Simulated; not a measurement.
# LiBH4 (Ama2): how G0W0 depends on its starting point

Aim: G0W0 for LiBH4 (Ama2) on several starting functionals, at one mesh, band count and screening cutoff.

Calculated with an electronic-structure code; G0W0 on several functionals, plane waves, PAW.

Most raw output is cut from this account.

In doubt: masses and optical values from hybrid runs of this build are listed as unsure (steps 3, 4), which bears on the screening that GW takes from such a start.

## (1) The structure

Symmetry: Ama2, No. 40, orthorhombic system. Conventional cell: a = 6.395 Å, b = 5.632 Å, c = 5.579 Å, α = 90.00°, β = 90.00°, γ = 90.00°. Li has 8 H at 2.04 to 2.24 Å and 4 B at 2.52 to 2.58 Å nearest. Nearest to B lie 4 H at 1.22 to 1.23 Å and 4 Li at 2.52 to 2.58 Å. Nearest to H lie 1 B at 1.23 Å and 3 H at 1.98 to 2.03 Å and 1 Li at 2.09 Å. H has 1 B at 1.22 Å nearest. Nearest to H lie 1 B at 1.22 Å and 4 H at 1.92 to 2.06 Å and 2 Li at 2.04 Å. Farther neighbours are not listed.

The cell and positions are those that the Materials Project relaxed with its own functionals (PBE, PBE+U or r2SCAN), kept fixed. The default PAW set here is soft_2. Its files were made with PBE.

## (2) G0W0 on PBE

Now the one-shot GW correction: screening in the RPA, then the self-energy of the levels asked for.

This step: G0W0 on PBE, plane waves, PAW.

File input.yaml:

```yaml
crystal:
  lattice:
    - [6.395167, 0.0, 0.0]
    - [0.0, 2.815843, 2.789496]
    - [0.0, -2.815843, 2.789496]
  atoms:
    - { symbol: Li, position: [0.5, 0.005481, 0.005481] }
    - { symbol: Li, position: [0.0, 0.005481, 0.005481] }
    - { symbol: B, position: [0.75, 0.514749, 0.981264] }
    - { symbol: B, position: [0.25, 0.981264, 0.514749] }
    - { symbol: H, position: [0.594836, 0.52733, 0.163225] }
    - { symbol: H, position: [0.405164, 0.163225, 0.52733] }
    - { symbol: H, position: [0.905164, 0.52733, 0.163225] }
    - { symbol: H, position: [0.094836, 0.163225, 0.52733] }
    - { symbol: H, position: [0.75, 0.738911, 0.773245] }
    - { symbol: H, position: [0.25, 0.773245, 0.738911] }
    - { symbol: H, position: [0.75, 0.256414, 0.810946] }
    - { symbol: H, position: [0.25, 0.810946, 0.256414] }
kpoints:
  mp_grid: { grid: [2, 4, 4] }
hamiltonian:
  xc: pbe
scf:
  occupations: { method: fixed }
gw:
  n_empty_bands: 419
  ecut_chi: 150.0
  qp_bands: [v4, c4]
  qp_kpoints: band_edges
  screening: { model: contour_deformation }
```

The run is started by

```bash
> dft run input.yaml --threads 3 --pin off --max-ram 64512MiB --backend cuda --events-out ev --progress --plain --runs-dir out --devices 1 --max-vram 24GiB  # rebuilt from the run's record
```

It took 12 s on 1 × NVIDIA H100 80GB HBM3 (shared by 3 runs) with 3 threads of AMD EPYC 7R13 (Zen 3), shared host; peak memory 1.6 GiB; 16 s of CPU time.

This step gave:

```yaml
bands_summed: 429
rpa_eps_infinity_on_this_mesh_eigenvalues: 2.405, 2.410, 2.411
plane_waves_in_the_screening_matrix: 409
q_points_in_the_mesh: 32
g0w0_gap_on_the_mesh: 8.097 eV
k_of_the_valence_top: 0, 0, 0.25
k_of_the_conduction_bottom: 0, -0.5, -0.5
starting_gap_on_the_mesh: 5.416 eV
z_at_the_valence_top: 0.8025
z_at_the_conduction_bottom: 0.8537
least_direct_g0w0_gap_on_the_computed_points: 8.982 eV
```

The gap on the mesh goes from 5.42 eV to 8.10 eV, a correction of +2.68 eV. Between the two edge states, bare exchange in place of the xc potential would open the gap by 7.85 eV, and correlation takes back 5.17 eV.

## (3) G0W0 on HSE06

The same correction from a different start measures what one shot leaves open.

This step: G0W0 on HSE06, plane waves, PAW.

input.yaml: that of step 2 with these lines changed.

```diff
@@ -21,3 +21,3 @@
 hamiltonian:
-  xc: pbe
+  xc: hse06
 scf:
```

Elapsed: 43 s, on 1 × NVIDIA H100 80GB HBM3 (shared by 3 runs) with 3 threads; peak memory 1.9 GiB.

Numbers from this step:

- bands summed: 429
- RPA ε∞ on this mesh (eigenvalues): 2.192, 2.198, 2.198
- plane waves in the screening matrix: 409
- q-points in the mesh: 32
- G0W0 gap on the mesh: 8.667 eV
- k of the valence top: 0, 0, 0.25
- k of the conduction bottom: 0, -0.5, -0.5
- starting gap on the mesh: 6.607 eV
- Z at the valence top: 0.8288
- Z at the conduction bottom: 0.8734
- least direct G0W0 gap on the computed points: 9.585 eV

Against the run with 2×4×4 mesh, 419 empty bands, screening to 150 eV on PBE, the gap moves by +0.57 eV, while the start moved by +1.19 eV.

## (4) G0W0 on PBE0

This step: G0W0 on PBE0, plane waves, PAW.

input.yaml: that of step 3 with these lines changed.

```diff
@@ -21,3 +21,3 @@
 hamiltonian:
-  xc: hse06
+  xc: pbe0
 scf:
```

Elapsed: 30 s, on 1 × NVIDIA H100 80GB HBM3 (shared by 3 runs) with 3 threads; peak memory 1.9 GiB.

This step gave:

- bands summed: 429
- RPA ε∞ on this mesh (eigenvalues): 2.123, 2.128, 2.129
- plane waves in the screening matrix: 409
- G0W0 gap on the mesh: 8.883 eV
- k of the valence top: 0, 0, 0.25
- k of the conduction bottom: 0, -0.5, -0.5
- starting gap on the mesh: 7.344 eV
- least direct G0W0 gap on the computed points: 9.813 eV

Against the run with 2×4×4 mesh, 419 empty bands, screening to 150 eV on HSE06, the gap moves by +0.22 eV, while the start moved by +0.74 eV.

## (5) The starts together

All on the 2×4×4 mesh with 419 empty bands and screening to 150 eV. Times are wall times on 1 × NVIDIA H100 80GB HBM3 (shared by 3 runs) with 3 threads of AMD EPYC 7R13 (Zen 3), shared host, good to a factor of about two.

```
start  starting gap (eV)  shift (eV)  G0W0 gap (eV)  RPA ε∞ (harmonic mean)  Z (valence, conduction)  time
  PBE               5.42       +2.68           8.10                    2.41               0.80, 0.85  12 s
HSE06               6.61       +2.06           8.67                    2.20               0.83, 0.87  43 s
 PBE0               7.34       +1.54           8.88                    2.13               0.84, 0.88  30 s
```

The parts of the quasiparticle energy at the two band edges (eV; QP = start + Σx + Σc − Vxc):

```
  run               edge  start      Σx     Σc     Vxc     Z     QP
  PBE        valence top  -2.10  -17.22   2.08  -13.16  0.80  -4.08
  PBE  conduction bottom   3.31   -3.34  -3.09   -7.14  0.85   4.02
HSE06        valence top  -2.99  -17.25   1.76  -14.03  0.83  -4.46
HSE06  conduction bottom   3.61   -3.20  -2.91   -6.70  0.87   4.20
 PBE0        valence top  -3.39  -17.25   1.63  -14.42  0.84  -4.59
 PBE0  conduction bottom   3.95   -3.19  -2.81   -6.34  0.88   4.29
```

For a hybrid start, Vxc holds its share of exact exchange.

## (6) Summary of results

```
G0W0@PBE     : 8.10 eV (start 5.42 eV)
G0W0@HSE06   : 8.67 eV (start 6.61 eV)
G0W0@PBE0    : 8.88 eV (start 7.34 eV)
known limits : not at the basis limit; coarse k mesh
```

**Reading.** The starting gaps span 1.93 eV and the G0W0 gaps 0.79 eV. Between PBE and PBE0, 0.79 eV of the 1.93 eV survives, 41 %. PBE0 screens less than PBE (ε∞ 2.13 against 2.41). Of the 0.79 eV by which its G0W0 gap is higher, the correlation part gives +0.73 eV, and exchange with the one-particle terms, which follow the orbitals, +0.06 eV. The smallest correction, +1.54 eV, is on PBE0, the start nearest to reproducing itself. Bands and cutoff are finite, so the gap is not at the basis limit. The miss can reach some tenths of an eV and take either sign; the mesh is an error of its own. The 2×4×4 mesh is coarse for this cell (its supercell is 13 Å along the shortest edge). The RPA ε∞ on it, from the PBE start, is 2.41; such meshes misread the long-range screening, most where the gap is narrow.

[Paths, hosts, dates, memory and timing lines, banners, echoed tables and standing remarks are left out of the program output.]

[Logs are printed without paths, hosts, clocks, repeated set-up lines and the standing remarks that a program may print on its own settings, such as how far it seeks lower states.]

[Runs of the session that timed out or met a known fault of the program may be left out.]

[Cells called generated may have been cut or substituted from an entry of the Crystallography Open Database or the Materials Project.]

[Hosts, paths, dates, database ids (printed as entryN), source tags and the programs' standing remarks are cut or masked in the printed files.]
